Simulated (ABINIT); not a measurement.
## A GW chain in ABINIT: BaTiO3 (Pm-3m)

How does a plane-wave GW calculation on BaTiO3 (Pm-3m) run from the first input to the gap?

Program: ABINIT 10.8.3. Level of theory: LDA and many-body steps on it, plane waves. Results are calculated unless marked as measured.

**The experiments to reproduce.**

- Gap 3.2 eV: optical gap from first-derivative diffuse reflectance spectrum; UV-vis diffuse reflectance; powder (“Influence of Rapid Heat Treatment on the Photocatalytic Activity and Stability of Barium Titanates Against a Broad Range of Pollutants”, 2024, pmc:11596716).

- Gap 3.28 eV: optical gap from first-derivative diffuse reflectance spectrum; UV-vis diffuse reflectance; powder (commercial cubic reference powder, crystallite size 31.8 nm) (“Influence of Rapid Heat Treatment on the Photocatalytic Activity and Stability of Barium Titanates Against a Broad Range of Pollutants”, 2024, pmc:11596716).

Report form: the programs' logs are mostly left out.

**1. Starting point**

It takes space group Pm-3m (No. 221, cubic). The conventional cell has a = 4.006 Å, b = 4.006 Å, c = 4.006 Å, α = 90.00°, β = 90.00°, γ = 90.00°. Ba has 12 O at 2.83 Å nearest. Ti has 6 O at 2.00 Å nearest. O has 2 Ti at 2.00 Å and 4 Ba at 2.83 Å nearest. Farther neighbours and most contacts between anions are not listed.

The cell and positions come from the Crystallography Open Database and are kept as given unless a step says otherwise. Spin-orbit coupling is left out unless a step names it.

**2. Ground state**

This step: ABINIT 10.8.3; DFT, LDA, plane waves, norm-conserving pseudopotentials.

The ground-state density comes first.

run.abi

```
acell 3*1.0 Angstrom
rprim 
  4.006000000000 0.000000000000 0.000000000000
  0.000000000000 4.006000000000 0.000000000000
  0.000000000000 0.000000000000 4.006000000000
ntypat 3
znucl 56 22 8
natom 5
typat 1 2 3 3 3
xred 
  0.500000000000 0.500000000000 0.500000000000
  0.000000000000 0.000000000000 0.000000000000
  0.500000000000 0.000000000000 0.000000000000
  0.000000000000 0.500000000000 0.000000000000
  0.000000000000 0.000000000000 0.500000000000
pp_dirpath "pseudos"
pseudos "Ba.upf, Ti.upf, O.upf"
ecut 38
ngkpt 6 6 6
nshiftk 1
shiftk 0 0 0
kptopt 1
chksymbreak 0
nband 26
occopt 1
tolvrs 1e-10
nstep 60
prtwf 0
indata_prefix "in"
outdata_prefix "out"
tmpdata_prefix "tmp"
```

Run with:

```bash
$ OMP_NUM_THREADS=1 mpirun -n 8 abinit run.abi > log
```

It took 24 s on 8 MPI ranks of Arm Neoverse V1, shared host; peak memory 0.63 GiB.

Numbers from this step:

```yaml
total_energy: -3738.7131 eV
gap: 1.712 eV
k_of_the_valence_top: 0.5, 0.5, 0.5
k_of_the_conduction_bottom: 0, 0, 0
least_direct_gap: 1.848 eV
pressure: -9.342 GPa
```

The gap is indirect, with the least direct gap 0.14 eV higher.

The cutoff was set for levels, not for stress, so the pressure can be off by some GPa.

**3. Bands along the symmetry lines**

The cheap functional maps the bands first; the places of the edges decide which points the dearer methods must see.

run.abi

```
acell 3*1.0 Angstrom
rprim 
  4.006000000000 0.000000000000 0.000000000000
  0.000000000000 4.006000000000 0.000000000000
  0.000000000000 0.000000000000 4.006000000000
ntypat 3
znucl 56 22 8
natom 5
typat 1 2 3 3 3
xred 
  0.500000000000 0.500000000000 0.500000000000
  0.000000000000 0.000000000000 0.000000000000
  0.500000000000 0.000000000000 0.000000000000
  0.000000000000 0.500000000000 0.000000000000
  0.000000000000 0.000000000000 0.500000000000
pp_dirpath "pseudos"
pseudos "Ba.upf, Ti.upf, O.upf"
ecut 38
iscf -2
irdden 1
kptopt 0
nkpt 50
kpt 
  0.00000000 0.00000000 0.00000000
  0.00000000 0.06250000 0.00000000
  0.00000000 0.12500000 0.00000000
  0.00000000 0.18750000 0.00000000
  0.00000000 0.25000000 0.00000000
  0.00000000 0.31250000 0.00000000
  0.00000000 0.37500000 0.00000000
  0.00000000 0.43750000 0.00000000
  0.00000000 0.50000000 0.00000000
  0.06250000 0.50000000 0.00000000
  0.12500000 0.50000000 0.00000000
  0.18750000 0.50000000 0.00000000
  0.25000000 0.50000000 0.00000000
  0.31250000 0.50000000 0.00000000
  0.37500000 0.50000000 0.00000000
  0.43750000 0.50000000 0.00000000
  0.50000000 0.50000000 0.00000000
  0.43750000 0.43750000 0.00000000
  0.37500000 0.37500000 0.00000000
  0.31250000 0.31250000 0.00000000
  0.25000000 0.25000000 0.00000000
  0.18750000 0.18750000 0.00000000
  0.12500000 0.12500000 0.00000000
  0.06250000 0.06250000 0.00000000
  0.00000000 0.00000000 0.00000000
  0.06250000 0.06250000 0.06250000
  0.12500000 0.12500000 0.12500000
  0.18750000 0.18750000 0.18750000
  0.25000000 0.25000000 0.25000000
  0.31250000 0.31250000 0.31250000
  0.37500000 0.37500000 0.37500000
  0.43750000 0.43750000 0.43750000
  0.50000000 0.50000000 0.50000000
  0.43750000 0.50000000 0.43750000
  0.37500000 0.50000000 0.37500000
  0.31250000 0.50000000 0.31250000
  0.25000000 0.50000000 0.25000000
  0.18750000 0.50000000 0.18750000
  0.12500000 0.50000000 0.12500000
  0.06250000 0.50000000 0.06250000
  0.00000000 0.50000000 0.00000000
  0.50000000 0.50000000 0.50000000
  0.50000000 0.50000000 0.43750000
  0.50000000 0.50000000 0.37500000
  0.50000000 0.50000000 0.31250000
  0.50000000 0.50000000 0.25000000
  0.50000000 0.50000000 0.18750000
  0.50000000 0.50000000 0.12500000
  0.50000000 0.50000000 0.06250000
  0.50000000 0.50000000 0.00000000
istwfk *1
nband 31
nbdbuf 6
tolwfr 1e-07
nstep 50
prtwf 0
prtvol 0
indata_prefix "in"
outdata_prefix "out"
tmpdata_prefix "tmp"
```

The job ended after 24 s (8 MPI ranks; peak memory 0.62 GiB).

This step gave:

```yaml
gap: 1.712 eV
k_of_the_valence_top: 0.5, 0.5, 0.5
k_of_the_conduction_bottom: 0, 0, 0
least_direct_gap: 1.848 eV
```

The gap is 1.712 eV, as in the run before at this level.

The electronic bands at the labelled points (eV, zero at the top of the highest filled band):

| point | band 17 | band 18 | band 19 | band 20 | band 21 | band 22 | band 23 | band 24 |
| --- | --- | --- | --- | --- | --- | --- | --- | --- |
| Γ | -1.11 | -0.14 | -0.14 | -0.14 | 1.71 | 1.71 | 1.71 | 4.01 |
| halfway | -1.56 | -1.24 | -0.47 | -0.47 | 1.79 | 2.70 | 2.70 | 4.01 |
| X | -1.85 | -1.85 | -0.71 | -0.71 | 1.87 | 3.50 | 3.50 | 4.01 |
| halfway | -1.38 | -1.30 | -1.11 | -0.50 | 2.76 | 3.50 | 3.62 | 4.67 |
| M | -1.73 | -0.86 | -0.86 | -0.07 | 3.51 | 3.51 | 3.93 | 4.85 |
| halfway | -1.50 | -1.02 | -0.96 | -0.47 | 2.66 | 2.80 | 3.04 | 4.57 |
| Γ | -1.11 | -0.14 | -0.14 | -0.14 | 1.71 | 1.71 | 1.71 | 4.01 |
| halfway | -2.36 | -0.71 | -0.71 | -0.59 | 3.16 | 3.17 | 3.17 | 5.97 |
| R | -2.39 | 0.00 | 0.00 | 0.00 | 4.19 | 4.19 | 4.19 | 6.72 |
| halfway | -2.18 | -0.91 | -0.60 | -0.50 | 3.27 | 3.71 | 3.73 | 5.93 |
| X | -1.85 | -1.85 | -0.71 | -0.71 | 1.87 | 3.50 | 3.50 | 4.01 |
| jump to R | -2.39 | 0.00 | 0.00 | 0.00 | 4.19 | 4.19 | 4.19 | 6.72 |
| halfway | -2.48 | -0.52 | -0.52 | -0.04 | 3.82 | 3.82 | 4.06 | 6.25 |
| M | -1.73 | -0.86 | -0.86 | -0.07 | 3.51 | 3.51 | 3.93 | 4.85 |

**4. Empty states on the mesh, 4×4×4 mesh, 148 bands**

The sums over transitions need many empty states on a uniform mesh; this step solves for them.

run.abi

```
acell 3*1.0 Angstrom
rprim 
  4.006000000000 0.000000000000 0.000000000000
  0.000000000000 4.006000000000 0.000000000000
  0.000000000000 0.000000000000 4.006000000000
ntypat 3
znucl 56 22 8
natom 5
typat 1 2 3 3 3
xred 
  0.500000000000 0.500000000000 0.500000000000
  0.000000000000 0.000000000000 0.000000000000
  0.500000000000 0.000000000000 0.000000000000
  0.000000000000 0.500000000000 0.000000000000
  0.000000000000 0.000000000000 0.500000000000
pp_dirpath "pseudos"
pseudos "Ba.upf, Ti.upf, O.upf"
ecut 38
ngkpt 4 4 4
nshiftk 1
shiftk 0 0 0
kptopt 1
chksymbreak 0
irdden 1
istwfk *1
nband 148
prtvol 0
optdriver 6
gwr_task "HDIAGO"
paral_kgb 0
occopt 1
indata_prefix "in"
outdata_prefix "out"
tmpdata_prefix "tmp"
```

The job ended after 2.7 min (8 MPI ranks; peak memory 10 GiB; 21 min of CPU time).

This step gave:

| Quantity | Value |
| --- | --- |
| gap | 1.712 eV |
| k of the valence top | 0.5, 0.5, 0.5 |
| k of the conduction bottom | 0, 0, 0 |
| least direct gap | 1.848 eV |
| k points computed | 10 |
| lowest point of the top converged band, above the valence top | 74.5046 eV |

On this mesh the gap is 1.712 eV.

**5. Screening, 4×4×4 mesh, 140 bands, screening to 130.6 eV**

The RPA dielectric matrix is built and inverted for each q.

This step: RPA screening on LDA, plane waves, norm-conserving pseudopotentials.

run.abi: that of step 4 with these lines changed.

```diff
@@ -23,10 +23,11 @@
 chksymbreak 0
-irdden 1
 istwfk *1
-nband 148
-prtvol 0
-optdriver 6
-gwr_task "HDIAGO"
-paral_kgb 0
 occopt 1
+irdwfk 1
+optdriver 3
+nband 140
+ecuteps 4.8
+inclvkb 2
+awtr 1
+symchi 1
 indata_prefix "in"
```

Run time: 54 s. Hardware: 8 MPI ranks; peak memory 2.2 GiB; 7.1 min of CPU time.

Numbers from this step:

```
ε∞ with local fields, on this mesh, along the program's q direction : 7.125
the same without local fields                                       : 7.558
plasma frequency                                                    : 29.29 eV
plane waves in the screening matrix                                 : 203
```

Local fields lower ε∞ by 6 %. On a Γ-centred mesh this coarse the value itself is usually too large, while a short band sum pulls it down.

**6. Self-energy, 4×4×4 mesh, 140 bands, screening to 130.6 eV**

The self-energy is evaluated for the states that the input lists, and the levels follow from it, in one-shot runs by the linearised quasiparticle equation.

This step: G0W0 on LDA, plane waves, norm-conserving pseudopotentials.

run.abi: that of step 5 with these lines changed.

```diff
@@ -26,8 +26,21 @@
 irdwfk 1
-optdriver 3
+optdriver 4
 nband 140
+gwcalctyp 0
+ecutsigx 38
+symsigma 1
+nkptgw 4
+kptgw 
+  0.5000000000 0.5000000000 0.5000000000
+  0.0000000000 0.0000000000 0.0000000000
+  0.5000000000 0.0000000000 0.0000000000
+  0.5000000000 0.5000000000 0.0000000000
+bdgw 
+  18 23
+  18 23
+  19 23
+  18 22
 ecuteps 4.8
-inclvkb 2
-awtr 1
-symchi 1
+irdscr 1
+ppmodel 1
 indata_prefix "in"
```

Run time: 17 s. Hardware: 8 MPI ranks; peak memory 1.8 GiB.

Numbers from this step:

```
G0W0 gap on the mesh                         : 3.287 eV
starting gap on the mesh                     : 1.712 eV
k of the valence top                         : 0.5, 0.5, 0.5
k of the conduction bottom                   : 0, 0, 0
Z at the valence top                         : 0.762
Z at the conduction bottom                   : 0.777
least direct G0W0 gap on the computed points : 3.437 eV
```

The gap on the mesh goes from 1.71 eV to 3.29 eV, a correction of +1.57 eV.

Limits: finite bands, cutoff and mesh; no spin-orbit coupling; coarse k mesh. v1 is the top filled band, c1 the lowest empty one. The levels before and after the correction (eV, zero at the valence-band top of each column):

|  | conduction bottom | valence top |
| --- | --- | --- |
| Kohn-Sham | 1.71 | 0.00 |
| G0W0 | 3.29 | 0.00 |

|  | level | energy (eV) |
| --- | --- | --- |
| Kohn-Sham | (0.5 0.5 0.5) v3-v1 | 0.000 |
| Kohn-Sham | (0.5 0.5 0.5) c1-c3 | 4.186 |
| Kohn-Sham | Γ v3-v1 | -0.136 |
| Kohn-Sham | Γ c1-c3 | 1.712 |
| G0W0 | (0.5 0.5 0.5) v3-v1 | 0.000 |
| G0W0 | (0.5 0.5 0.5) c1-c3 | 5.899 |
| G0W0 | Γ v3-v1 | -0.150 |
| G0W0 | Γ c1-c3 | 3.287 |

**7. Where the time went**

Times are wall times on 8 MPI ranks of Arm Neoverse V1, shared host. The host was busy with other work, so they are no guide to cost.

| step | time | share | memory (GiB) |
| --- | --- | --- | --- |
| ground state | 24 s | 9 % | 0.63 |
| bands along the symmetry lines | 24 s | 8 % | 0.62 |
| empty states on the mesh | 2.7 min | 58 % | 10 |
| screening | 54 s | 19 % | 2.2 |
| self-energy | 17 s | 6 % | 1.8 |

**8. What came out**

| Item | Value |
| --- | --- |
| LDA gap | 1.71 eV, indirect |
| G0W0 gap on the mesh | 3.29 eV |
| GW settings | 4×4×4 mesh, 140 bands, screening to 130.6 eV, Godby-Needs plasmon pole |
| known limits | not at the basis limit; no spin-orbit coupling; coarse k mesh |

In words: G0W0 moves the gap on the mesh from 1.71 eV to 3.29 eV (+1.57 eV), with Z of 0.76 and 0.78 at the edges. Local fields lower the RPA ε∞ on this mesh from 7.56 to 7.13; a Γ-centred mesh this coarse tends to raise both, most where the direct gap is narrow, while a short band sum lowers them. The dearest step here is «empty states on the mesh». Against experiment, by G0W0@LDA: the gap of 3.29 eV lies +0.09 eV from the measured 3.2 eV (optical, 2024); the gap of 3.29 eV lies +0.01 eV from the measured 3.28 eV (optical, 2024). An exciton line or allowed optical edge lies below the quasiparticle gap by the binding energy; a forbidden edge can push the onset above it. The calculation has static nuclei and no excitons; a measured gap holds zero-point and thermal motion, which mostly lowers it. Bands and cutoff are finite, so the gap is not at the basis limit. The miss can reach some tenths of an eV and take either sign; the mesh is an error of its own. The 4×4×4 mesh is coarse for this cell, which bears on the long-range parts of exchange and screening. This is the ideal cubic cell; many perovskites, halides above all, are cubic only on average, and local tilts or off-centring can widen the gap. The many-body steps are scalar-relativistic: spin-orbit coupling is not in them.

[Paths, hosts, dates, memory and timing lines, banners, echoed tables and standing remarks are left out of the program output.]

[Logs are printed without paths, hosts, clocks, repeated set-up lines and the standing remarks that a program may print on its own settings, such as how far it seeks lower states.]

[Runs of the session that timed out or met a known fault of the program may be left out.]

[Hosts, paths, dates, database ids (printed as entryN), source tags and the programs' standing remarks are cut or masked in the printed files.]

[G0W0 gaps are taken among the corrected bands and points alone; a level outside them can change the order at an edge.]

[Where the unnamed code stands beside ABINIT at settings called matched, ABINIT's density can come from a denser mesh and the files from another edition; pairs whose starting gaps differed by over 0.03 eV were left out, so agreement reads better than it is.]
